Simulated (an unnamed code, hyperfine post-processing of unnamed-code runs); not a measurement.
## FeClO: paramagnetic NMR shifts

Aim: the shifts that the unpaired electrons of Fe give to the NMR lines of 17O and 35Cl in FeClO at 330 K.

Calculated with the unnamed code; DFT, PBEsol+U, plane-wave PAW, default files (PAW set soft_2), collinear spin, scalar-relativistic.

In doubt: where a d or f shell is part filled, a hybrid can land on a higher state (unnamed code), so the values of those runs are not to be relied on.

## (1) The starting structure

Symmetry: Pmmn, No. 59, orthorhombic system. Conventional cell: a = 3.300 Å, b = 3.750 Å, c = 7.650 Å, α = 90.00°, β = 90.00°, γ = 90.00°. Nearest to Fe lie 4 O at 1.95 to 2.09 Å and 2 Cl at 2.37 Å. Nearest to Cl lie 2 Fe at 2.37 Å. Nearest to O lie 4 Fe at 1.95 to 2.09 Å. Farther neighbours and most contacts between anions are not listed.

Coordinates:

```cif
data_structure
_symmetry_space_group_name_H-M 'P 1'
_symmetry_Int_Tables_number 1
_cell_length_a 3.3000
_cell_length_b 3.7500
_cell_length_c 7.6500
_cell_angle_alpha 90.000
_cell_angle_beta 90.000
_cell_angle_gamma 90.000
_cell_volume 94.67
loop_
_atom_site_label
_atom_site_type_symbol
_atom_site_fract_x
_atom_site_fract_y
_atom_site_fract_z
_atom_site_occupancy
Fe1 Fe 0.50000 0.00000 0.87962 1
Fe2 Fe 0.00000 0.50000 0.12038 1
Cl3 Cl 0.00000 0.00000 0.65788 1
Cl4 Cl 0.50000 0.50000 0.34212 1
O5 O 0.00000 0.00000 0.04807 1
O6 O 0.50000 0.50000 0.95193 1
```

The cell is an entry of the Crystallography Open Database; it need not be the form that is stable at ambient conditions. The atoms were relaxed beforehand at this level of theory at fixed cell, with all moments parallel.

## (2) The ferromagnetic state

The hyperfine field is read from the state with all Fe moments parallel, which stands for the saturated paramagnet. A Hubbard U holds the open shell closer to the ion than the plain functional does, which changes how much spin reaches the ligands.

Input file input.yaml:

```yaml
crystal:
  lattice:
    - [3.3, 0.0, 0.0]
    - [0.0, 3.75, 0.0]
    - [0.0, 0.0, 7.65]
  atoms:
    - { symbol: Fe, position: [0.5, 0.0, 0.8796170669], spin: 5.0 }
    - { symbol: Fe, position: [0.0, 0.5, 0.1203829331], spin: 5.0 }
    - { symbol: Cl, position: [0.0, 0.0, 0.6578786746] }
    - { symbol: Cl, position: [0.5, 0.5, 0.3421213254] }
    - { symbol: O, position: [0.0, 0.0, 0.0480711206] }
    - { symbol: O, position: [0.5, 0.5, 0.9519288794] }
magnetization:
  spin_polarized: true
kpoints:
  mp_grid: { grid: [7, 6, 3] }
scf:
  lower_state_search: "off"
  occupations: { method: fermi_dirac, width: 0.02 }
hamiltonian:
  xc: pbesol
  hubbard: [{ species: Fe, l: d, u_eff: 4 }]
output:
  efg:
    contact_densities: true
    quadrupole_moments_barn: { Cl: -0.08112, O: -0.02558 }
  forces: false
  write_density: true
  write_potential: true
  elf: true
  volumetric_format: npy
```

Started as:

```sh
dft run input.yaml --threads 4 --pin off --max-ram 8192MiB --backend cpu --events-out ev --progress --plain --runs-dir out
```

Numbers of over 12 decimals in the logs are rounded to 6 here.

The program printed:

```text
[a pick of lines, long numbers rounded; other set-up, energy and force rows are left out]
Functional definition: PBEsol
Crystal: 6 atoms, lattice volume = 94.669 Å³
Basis set: ecut = 420 eV, 1847 PW (Γ)
Symmetry: 8 space group operations
Magnetic group: BNS 59.405 (UNI 503), of the structure as read, at distance tolerance 4.6e-5 Å
k-points: 32 of 126
Functional: x = pbesol(κ = 0.804, μ = 0.123457), c = pbesol(β = 0.046)
SCF iter   1: F=—  HF=-12137.007114 eV  |F-HF|=—  |Δ(HF+E_count)|=         —  Δρ=4.17e-2 (↑2.58e-2 ↓4.17e-2)  dr2=1.47e0  dr2_m=7.01e-1  M=10.000 μB ∫|m|=10.000 μB  β_m=0.30  ethr=2.50e-3  ⟨swp⟩=1.0  Hψ=13587  notcnv=0
preconditioner: auto → Resta (q_TF=auto, 2.514 Å⁻¹)  ε∞=4.9  [insulator: Δε(μ)=0.399 eV  Ē_g=12.485 eV  σ=0.020 eV  W_gap=1.00  n_scr=22 (ndim 8)  ℏωp=24.7 eV  f_vac=0.061  D(μ)=0.00/eV (n_scr^D=0)  ε∞_Penn≈4.9]
SCF iter   2: F=—  HF=-12137.530764 eV  |F-HF|=—  |Δ(HF+E_count)|=   5.24e-1  Δρ=2.45e-2 (↑2.18e-2 ↓2.45e-2)  dr2=4.46e-1  dr2_m=3.18e-1  M=10.000 μB ∫|m|=10.000 μB  β_m=0.30  ethr=2.50e-3  ⟨swp⟩=2.7  Hψ=4103  notcnv=0
SCF iter   3: F=—  HF=-12137.882977 eV  |F-HF|=—  |Δ(HF+E_count)|=   3.52e-1  Δρ=1.80e-2 (↑1.58e-2 ↓1.80e-2)  dr2=1.28e-1  dr2_m=1.93e-1  M=10.000 μB ∫|m|=10.000 μB  β_m=0.30  ethr=7.69e-4  ⟨swp⟩=2.0  Hψ=3612  notcnv=0  defer=301
SCF iter   4: F=—  HF=-12138.077282 eV  |F-HF|=—  |Δ(HF+E_count)|=   1.94e-1  Δρ=1.22e-2 (↑1.16e-2 ↓1.22e-2)  dr2=1.77e-2  dr2_m=1.16e-1  M=10.000 μB ∫|m|=10.000 μB  β_m=0.30  ethr=2.20e-4  ⟨swp⟩=2.3  Hψ=3984  notcnv=0  defer=301
SCF iter   5: F=—  HF=-12138.163098 eV  |F-HF|=—  |Δ(HF+E_count)|=   8.58e-2  Δρ=1.00e-2 (↑8.98e-3 ↓1.00e-2)  dr2=4.51e-3  dr2_m=7.72e-2  M=10.000 μB ∫|m|=10.000 μB  β_m=0.30  ethr=3.05e-5  ⟨swp⟩=2.5  Hψ=4280  notcnv=0  defer=301
SCF iter   6: F=—  HF=-12138.210308 eV  |F-HF|=—  |Δ(HF+E_count)|=   4.72e-2  Δρ=7.76e-3 (↑7.76e-3 ↓6.74e-3)  dr2=8.05e-4  dr2_m=4.55e-2  M=10.000 μB ∫|m|=10.000 μB  β_m=0.30  ethr=7.77e-6  ⟨swp⟩=2.0  Hψ=4263  notcnv=0  defer=301
SCF iter   7: F=—  HF=-12138.235917 eV  |F-HF|=—  |Δ(HF+E_count)|=   2.56e-2  Δρ=6.57e-3 (↑5.57e-3 ↓6.57e-3)  dr2=1.99e-3  dr2_m=3.18e-2  M=10.000 μB ∫|m|=10.000 μB  β_m=0.30  ethr=1.39e-6  ⟨swp⟩=2.0  Hψ=4656  notcnv=0  defer=304
SCF iter   8: F=—  HF=-12138.250855 eV  |F-HF|=—  |Δ(HF+E_count)|=   1.49e-2  Δρ=5.23e-3 (↑4.43e-3 ↓5.23e-3)  dr2=1.72e-3  dr2_m=2.01e-2  M=10.000 μB ∫|m|=10.000 μB  β_m=0.64  ethr=1.39e-6  ⟨swp⟩=2.0  Hψ=4086  notcnv=0  defer=304
SCF iter   9: F=—  HF=-12138.271110 eV  |F-HF|=—  |Δ(HF+E_count)|=   2.03e-2  Δρ=5.06e-4 (↑5.06e-4 ↓4.42e-4)  dr2=1.85e-4  dr2_m=1.05e-4  M=10.000 μB ∫|m|=10.001 μB  β_m=0.76  ethr=1.39e-6  ⟨swp⟩=3.1  Hψ=5450  notcnv=0  defer=304
SCF iter  10: F=—  HF=-12138.271231 eV  |F-HF|=—  |Δ(HF+E_count)|=   1.20e-4  Δρ=3.79e-4 (↑2.09e-4 ↓3.79e-4)  dr2=2.61e-4  dr2_m=2.56e-5  M=10.000 μB ∫|m|=10.001 μB  β_m=0.68  ethr=3.19e-7  ⟨swp⟩=2.0  Hψ=4552  notcnv=0  defer=304
SCF iter  11: F=—  HF=-12138.271194 eV  |F-HF|=—  |Δ(HF+E_count)|=   3.63e-5  Δρ=2.29e-4 (↑9.27e-5 ↓2.29e-4)  dr2=6.73e-5  dr2_m=5.94e-6  M=10.000 μB ∫|m|=10.001 μB  β_m=0.60  ethr=3.19e-7  ⟨swp⟩=2.0  Hψ=4368  notcnv=0  defer=304
SCF iter  12: F=—  HF=-12138.271185 eV  |F-HF|=—  |Δ(HF+E_count)|=   9.44e-6  Δρ=5.81e-5 (↑2.65e-5 ↓5.81e-5)  dr2=4.61e-6  dr2_m=4.53e-7  M=10.000 μB ∫|m|=10.001 μB  β_m=0.69  ethr=1.16e-7  ⟨swp⟩=2.2  Hψ=3217  notcnv=0  defer=304
SCF iter  13: F=—  HF=-12138.271186 eV  |F-HF|=—  |Δ(HF+E_count)|=   9.73e-7  Δρ=2.32e-5 (↑1.41e-5 ↓2.32e-5)  dr2=9.73e-7  dr2_m=6.95e-8  M=10.000 μB ∫|m|=10.001 μB  β_m=0.83  ethr=7.95e-9  ⟨swp⟩=2.2  Hψ=3363  notcnv=0  defer=304
iter 14 met the thresholds in force, and the SCF goes on: an eigenvalue changes by 0.84 meV, over its tolerance of 0.50 meV (output.eigenvalues, Limitations)
SCF iter  14: F=-12138.271186 eV  HF=-12138.271186 eV  |F-HF|=2.86e-8  |Δ(HF+E_count)|=   3.29e-7  Δρ=5.10e-6 (↑3.25e-6 ↓5.10e-6)  dr2=7.26e-8  dr2_m=1.71e-9  M=10.000 μB ∫|m|=10.001 μB  β_m=0.92  ethr=1.72e-10  ⟨swp⟩=7.8  Hψ=10195  notcnv=0
iter 15 met the thresholds in force, and the SCF goes on: an eigenvalue changes by 0.18 meV, over its tolerance of 0.06 meV (output.eigenvalues, Limitations)
SCF iter  15: F=-12138.271186 eV  HF=-12138.271186 eV  |F-HF|=1.39e-9  |Δ(HF+E_count)|=   5.57e-8  Δρ=2.61e-6 (↑1.06e-6 ↓2.61e-6)  dr2=8.36e-9  dr2_m=1.02e-9  M=10.000 μB ∫|m|=10.001 μB  β_m=1.00  ethr=1.25e-10  ⟨swp⟩=1.6  Hψ=6930  notcnv=0
SCF iter  16: F=-12138.271186 eV  HF=-12138.271186 eV  |F-HF|=7.51e-8  |Δ(HF+E_count)|=   1.68e-8  Δρ=6.26e-6 (↑2.95e-6 ↓6.26e-6)  dr2=7.81e-8  dr2_m=2.81e-9  M=10.000 μB ∫|m|=10.001 μB  ethr=1.44e-11  ⟨swp⟩=1.3  Hψ=7413  notcnv=0
SCF 1 converged in 16 iterations: F = -12138.271186 eV  dr2 = 7.81e-8
SCF converged after 16 iterations
an eigenvalue changed by more than its tolerance at an iteration that met the thresholds in force, so the SCF went on 2 times, its first undamped step at iteration 15: the last check found none over its tolerance
Magnetization: 10.0000 μB (34.0000 up, 24.0000 down)
Absolute magnetization: 10.0013 μB (∫|ρ↑−ρ↓|, with the PAW one-centre terms)
Per-site moments (μB) at R_I (Å): [(3.840201, 0.806397), (3.840201, 0.806397), (0.207113, 0.976147), (0.207113, 0.976147), (0.415988, 0.806397), (0.415988, 0.806397)]
Free energy (F): -12138.271186 eV
Fermi energy:    6.938104 eV
--- PAW observables at the nuclei: V_zz in 10²¹ V/m², potentials from the cell's mean, atoms counted from 1 ---
  atom   1  Fe V_zz =    -4.125548   η = 0.4824   by run symmetry: allowed
            electrostatic potential = -3198.704240 V   contact ρ = 100344.663880 e/Å³   contact ρ_s (e/Å³): all electrons -3.213380, valence +7.211343
  atom   2  Fe V_zz =    -4.125548   η = 0.4824   by run symmetry: allowed
            electrostatic potential = -3198.704240 V   contact ρ = 100344.663880 e/Å³   contact ρ_s (e/Å³): all electrons -3.213380, valence +7.211343
  atom   3  Cl V_zz =    -9.065294   η = 0.3167   by run symmetry: allowed   C_q = +17.7813 MHz
            electrostatic potential = -1776.133837 V   contact ρ = 24019.257726 e/Å³   contact ρ_s (e/Å³): all electrons +0.941089, valence +1.044376
  atom   4  Cl V_zz =    -9.065294   η = 0.3167   by run symmetry: allowed   C_q = +17.7813 MHz
            electrostatic potential = -1776.133837 V   contact ρ = 24019.257726 e/Å³   contact ρ_s (e/Å³): all electrons +0.941089, valence +1.044376
  atom   5  O  V_zz =    +1.420945   η = 0.3213   by run symmetry: allowed   C_q = -0.8789 MHz
            electrostatic potential = -621.187427 V   contact ρ = 2143.612785 e/Å³   contact ρ_s (e/Å³): all electrons +2.287262, valence +2.989729
  atom   6  O  V_zz =    +1.420945   η = 0.3213   by run symmetry: allowed   C_q = -0.8789 MHz
            electrostatic potential = -621.187427 V   contact ρ = 2143.612785 e/Å³   contact ρ_s (e/Å³): all electrons +2.287262, valence +2.989729
--- Band table (eV; the first three rows and the last of 64) ---
  k-point 0 ↑: bands = ["-84.8190", "-84.8164", "-50.9483", "-50.9347", "-50.9064", "-50.8973", "-50.8960", "-50.8832", "-12.6972", "-11.2335", "-8.4792", "-8.1632", "-1.8656", "-1.5048", "-1.4268", "-1.3590", "-0.6788", "-0.4243", "-0.4193", "-0.2140", "-0.0669", "1.0225", "2.4261", "2.4704", "2.7692", "3.0666", "4.2058", "4.9130", "4.9852", "5.2434", "5.3955", "5.4677", "5.7436", "5.8391", "11.0080", "13.2110", "14.1362", "14.6121", "15.9051", "16.3374", "16.5764"]
  k-point 1 ↑: bands = ["-84.8191", "-84.8164", "-50.9482", "-50.9347", "-50.9064", "-50.8973", "-50.8960", "-50.8832", "-12.6960", "-11.2335", "-8.5324", "-8.1049", "-1.8651", "-1.5467", "-1.4244", "-1.3020", "-0.6843", "-0.4279", "-0.4193", "-0.2158", "-0.0670", "0.9118", "2.1485", "2.5095", "3.1094", "3.4992", "4.0661", "4.8199", "4.8599", "5.0329", "5.3215", "5.4597", "5.6534", "6.0244", "11.6327", "12.9972", "14.0003", "14.3624", "15.0942", "16.6549", "16.8268"]
  k-point 2 ↑: bands = ["-84.8189", "-84.8166", "-50.9476", "-50.9361", "-50.9058", "-50.8979", "-50.8953", "-50.8843", "-12.5540", "-11.2640", "-8.4255", "-8.1498", "-1.9721", "-1.4339", "-1.4322", "-1.3688", "-0.8567", "-0.4200", "-0.3216", "-0.1460", "-0.0976", "0.6510", "2.2827", "2.5780", "2.8564", "3.2754", "3.4512", "4.6917", "4.9315", "4.9432", "5.3791", "5.7855", "5.8846", "5.9956", "11.6530", "13.4769", "14.3007", "14.6127", "15.9306", "16.4690", "16.8756"]
  k-point 31 ↓: bands = ["-79.9367", "-79.9367", "-46.1836", "-46.1836", "-46.1546", "-46.1546", "-46.0882", "-46.0882", "-10.6758", "-10.6758", "-7.4364", "-7.4364", "0.4231", "0.4231", "2.3885", "2.3885", "3.0195", "3.0195", "3.3003", "3.3003", "3.8857", "3.8857", "4.5294", "4.5294", "7.6931", "7.6931", "8.1139", "8.1139", "8.4319", "8.4319", "8.6355", "8.6355", "9.6564", "9.6564", "14.0329", "14.0329", "14.7133", "14.7133", "16.6722", "16.6722", "17.5072"]
Occupation matrices written to <dir>
```

Elapsed: 7.7 s, on 4 threads of Arm Neoverse V2, shared host; peak memory 0.59 GiB; 28 s of CPU time.

The cell holds 10.00 μB on 2 Fe, so S = 2.50. The contact field is B = (2μ₀/3) μB ρ_s, 7.769 T for 1 e/Å³, and A_iso = γB/(2πS) sums over all ions. The valence part leaves out the polarisation of the shells that the files keep in the core (H has none; for Li and Na most or all inner electrons count as valence):

```tsv
site	atom	atoms in cell	links to Fe	field (T)	valence part (T)	A_iso (MHz)
O	5	2	bonded to 4 Fe at 1.95 to 2.09 Å	17.8	23.2	-41.0
Cl	3	2	bonded to 2 Fe at 2.37 Å	7.31	8.11	12.2
```

Spin density in the ac plane at fractional y = 0.000, with atoms of Fe and Cl and O within 0.2 Å of it.

Values in e/Å³, 24 rows by 14 columns, each cell a mean:
```
0.1 0.1 0.0 0.0 0.1 0.4 0.8 1.0 0.7 0.3 0.1 0.0 0.0 0.1
0.0 0.0 0.0 0.1 0.4 1.5 3.5 4.6 3.2 1.1 0.3 0.1 0.0 0.0
0.0 0.0 0.0 0.2 0.7 3.0 7.1 9.5 6.4 2.2 0.6 0.1 0.0 0.0
0.0 0.0 0.0 0.1 0.5 1.8 4.1 5.4 3.7 1.4 0.4 0.1 0.0 0.0
0.0 0.0 0.0 0.0 0.1 0.5 1.1 1.4 1.0 0.4 0.1 0.0 0.0 0.0
0.1 0.0 0.0 0.0 0.0 0.1 0.1 0.2 0.1 0.1 0.0 0.0 0.0 0.0
0.1 0.1 0.1 0.0 0.0 0.0 0.0 0.0 0.0 0.0 0.0 0.0 0.1 0.1
0.0 0.1 0.1 0.1 0.0 0.0 0.0 0.0 0.0 0.0 0.0 0.1 0.1 0.1
0.0 0.1 0.1 0.1 0.0 0.0 0.0 0.0 0.0 0.0 0.0 0.1 0.1 0.1
0.1 0.1 0.1 0.0 0.0 0.0 0.0 0.0 0.0 0.0 0.0 0.1 0.1 0.1
0.0 0.0 0.0 0.0 0.0 0.0 0.0 0.0 0.0 0.0 0.0 0.0 0.0 0.0
0.0 0.0 0.0 0.0 0.0 0.0 0.0 0.0 0.0 0.0 0.0 0.0 0.0 0.0
0.0 0.0 0.0 0.0 0.0 0.0 0.0 0.0 0.0 0.0 0.0 0.0 0.0 0.0
0.0 0.0 0.0 0.0 0.0 0.0 0.0 0.0 0.0 0.0 0.0 0.0 0.0 0.0
0.0 0.0 0.0 0.0 0.0 0.0 0.0 0.0 0.0 0.0 0.0 0.0 0.0 0.0
0.0 0.0 0.0 0.0 0.0 0.0 0.0 0.0 0.0 0.0 0.0 0.0 0.0 0.0
0.0 0.0 0.0 0.0 0.0 0.0 0.0 0.0 0.0 0.0 0.0 0.0 0.0 0.0
0.0 0.0 0.0 0.0 0.0 0.0 0.0 0.0 0.0 0.0 0.0 0.0 0.0 0.0
0.0 0.0 0.0 0.0 0.0 0.0 0.0 0.0 0.0 0.0 0.0 0.0 0.0 0.0
0.0 0.0 0.0 0.0 0.0 0.0 0.0 0.0 0.0 0.0 0.0 0.0 0.0 0.0
0.1 0.1 0.1 0.0 0.0 0.0 0.0 0.0 0.0 0.0 0.0 0.0 0.1 0.1
0.5 0.4 0.2 0.1 0.0 0.0 0.0 0.0 0.0 0.0 0.0 0.1 0.2 0.4
0.7 0.6 0.3 0.1 0.0 0.0 0.0 0.0 0.0 0.0 0.0 0.1 0.3 0.6
0.6 0.4 0.2 0.0 0.0 0.1 0.1 0.1 0.1 0.1 0.0 0.1 0.2 0.5
```
Columns run along a (3.3 Å), rows up along c (7.7 Å). Atoms in or near the plane, at fractional coordinates: Fe at (0.50, 0.88), Cl at (0.00, 0.66), O at (0.00, 0.05).

## (3) Spin flips

Above the ordering point the moments are not free: their couplings set the Weiss constant, which scales every shift. Reversing one ion measures these couplings, and shows at once how much of each shift that ion sends.

input.yaml, the sections that differ from step 2:

```yaml
crystal:
  lattice:
    - [3.3, 0.0, 0.0]
    - [0.0, 3.75, 0.0]
    - [0.0, 0.0, 7.65]
  atoms:
    - { symbol: Fe, position: [0.5, 0.0, 0.8796170669], spin: -3.8 }
    - { symbol: Fe, position: [0.0, 0.5, 0.1203829331], spin: 3.8 }
    - { symbol: Cl, position: [0.0, 0.0, 0.6578786746] }
    - { symbol: Cl, position: [0.5, 0.5, 0.3421213254] }
    - { symbol: O, position: [0.0, 0.0, 0.0480711206] }
    - { symbol: O, position: [0.5, 0.5, 0.9519288794] }
output:
  efg:
    contact_densities: true
    quadrupole_moments_barn: { Cl: -0.08112, O: -0.02558 }
  forces: false
# magnetization, kpoints, scf, hamiltonian: as in step 2
```

The program printed:

```text
[a pick of lines, long numbers rounded; other set-up, energy and force rows are left out]
[...]
atom   1  Fe V_zz =    -4.247882   η = 0.5928   by run symmetry: allowed
[...]
atom   2  Fe V_zz =    -4.249137   η = 0.5926   by run symmetry: allowed
[...]
atom   3  Cl V_zz =    -9.456436   η = 0.2542   by run symmetry: allowed   C_q = +18.5485 MHz
[...]
atom   4  Cl V_zz =    -9.456711   η = 0.2542   by run symmetry: allowed   C_q = +18.5491 MHz
[...]
atom   5  O  V_zz =    +0.599045   η = 0.1761   by run symmetry: allowed   C_q = -0.3705 MHz
[...]
atom   6  O  V_zz =    +0.599273   η = 0.1760   by run symmetry: allowed   C_q = -0.3707 MHz
[...]
Occupation matrices written to <dir>
```

The job ended after 7 s (4 threads; peak memory 0.53 GiB).

The parallel state has -12138.2712 eV at zero smearing. Each flip reverses one ion with all its periodic images. It gives an energy and, by half the change of the contact field, the share of that set of ions in each shift at 330 K (ppm; atoms of one site can get unlike shares):

```tsv
atom reversed	energy (eV)	change (meV)	O	Cl
Fe1	-12138.4033	-132.1	37900 / 46500	3450 / 31300
```

In mean-field theory Θ = ΔE (S + 1) / (6 S k_B): Θ = -358 K. Couplings between an ion and its own images are missing, and in this cell images lie no farther than 1.2 times the shortest distance between magnetic ions, so couplings that may matter are lost and this Θ is not relied on. Θ = 0 is used for the shifts.

## (4) Other levels of theory

Spin transfer to the ligands hangs on how far the functional delocalises the open shell, so other levels show how much the fields depend on it.

Contact fields (T) with all moments parallel; times on 4 threads of Arm Neoverse V2, shared host. HSE06 ran on a 5×4×2 mesh, against 7×6×3 for the first row. Each level takes the cutoff that its files ask for.

```tsv
level	moment (μB)	time	O	Cl
PBEsol +U Fe 4 eV	10.00	7.7 s	17.8	7.31
r2SCAN +U Fe 1 eV	10.00	14 s	21.9	11.0
LDA +U Fe 3 eV	10.00	4.3 s	17.5	7.03
HSE06 (in doubt)	10.00	31 s	20.4	8.23
```

## (5) Scaling to the paramagnet

The shift is δ = B · g μB (S + 1) / (3 k_B (T − Θ)) with g = 2; at 330 K and Θ = 0 K one tesla gives 4749 ppm. The anisotropy is a sum over point dipoles on the Fe ions, scaled alike; on atoms bound to Fe, spin in their own p shell adds an anisotropy that this leaves out.

```tsv
site	nucleus	δ_iso (ppm)	with the calculated Θ	reduced anisotropy (ppm)	asymmetry
O	17O	84400	40500	6550	0.98
Cl	35Cl	34700	16700	-3430	0.80
```

The reduced anisotropy is δ_zz − δ_iso, with zz the principal value farthest from δ_iso. The Weiss constant adds its own doubt: exchange couplings from semilocal functionals with a U can miss even their sign, and a Θ lower by 100 K would lower every shift by 23 %.

## (6) Results

```json
{
  "spin of Fe": "2.50",
  "Weiss constant, mean field (rough, not used)": "-358 K",
  "17O contact shift at 330 K, Θ = 0 K": "84400 ppm",
  "35Cl contact shift at 330 K, Θ = 0 K": "34700 ppm"
}
```

**Reading.** At 330 K the Fe moments shift 17O on O by 84400 ppm and 35Cl on Cl by 34700 ppm, scaled with a pure Curie law. No measured Weiss constant is at hand, and the one from single flips is too rough to scale with, so the shifts are given for a pure Curie law; the couplings found are strong, so their size is uncertain by a factor of two or more. The calculated Θ of -358 K would multiply them by 0.48. Over the levels shown that keep the moment and carry no mark, the field at O runs from 17.5 T (LDA +U Fe 3 eV) to 21.9 T (r2SCAN +U Fe 1 eV). 2 further runs of this session (trial settings, or flips that did not finish) are not shown. All this holds only well above the ordering temperature and the strongest exchange, neither of which is computed. The orbital (chemical) shift and the pseudocontact shift from g anisotropy are not included. Couplings this strong may order the moments above this temperature, where no paramagnetic shift is seen. For anions bound to the magnetic ion the point-dipole anisotropy lacks the spin in their own p orbitals, and their lines are broad and relax fast. On O total and valence fields differ by over a quarter of the total (by up to 0.31 times the total); that core part hangs on the functional and on the program's treatment of the cores, and where it exceeds the total neither size nor sign of the shift is settled. The dipole sum is for a spherical crystallite; bulk susceptibility, which broadens real lines, and quadrupolar couplings are left out.

[Logs are printed without paths, hosts, clocks, repeated set-up lines and the standing remarks that a program may print on its own settings, such as how far it seeks lower states.]

[Hosts, paths, dates, database ids (printed as entryN), source tags and the programs' standing remarks are cut or masked in the printed files.]
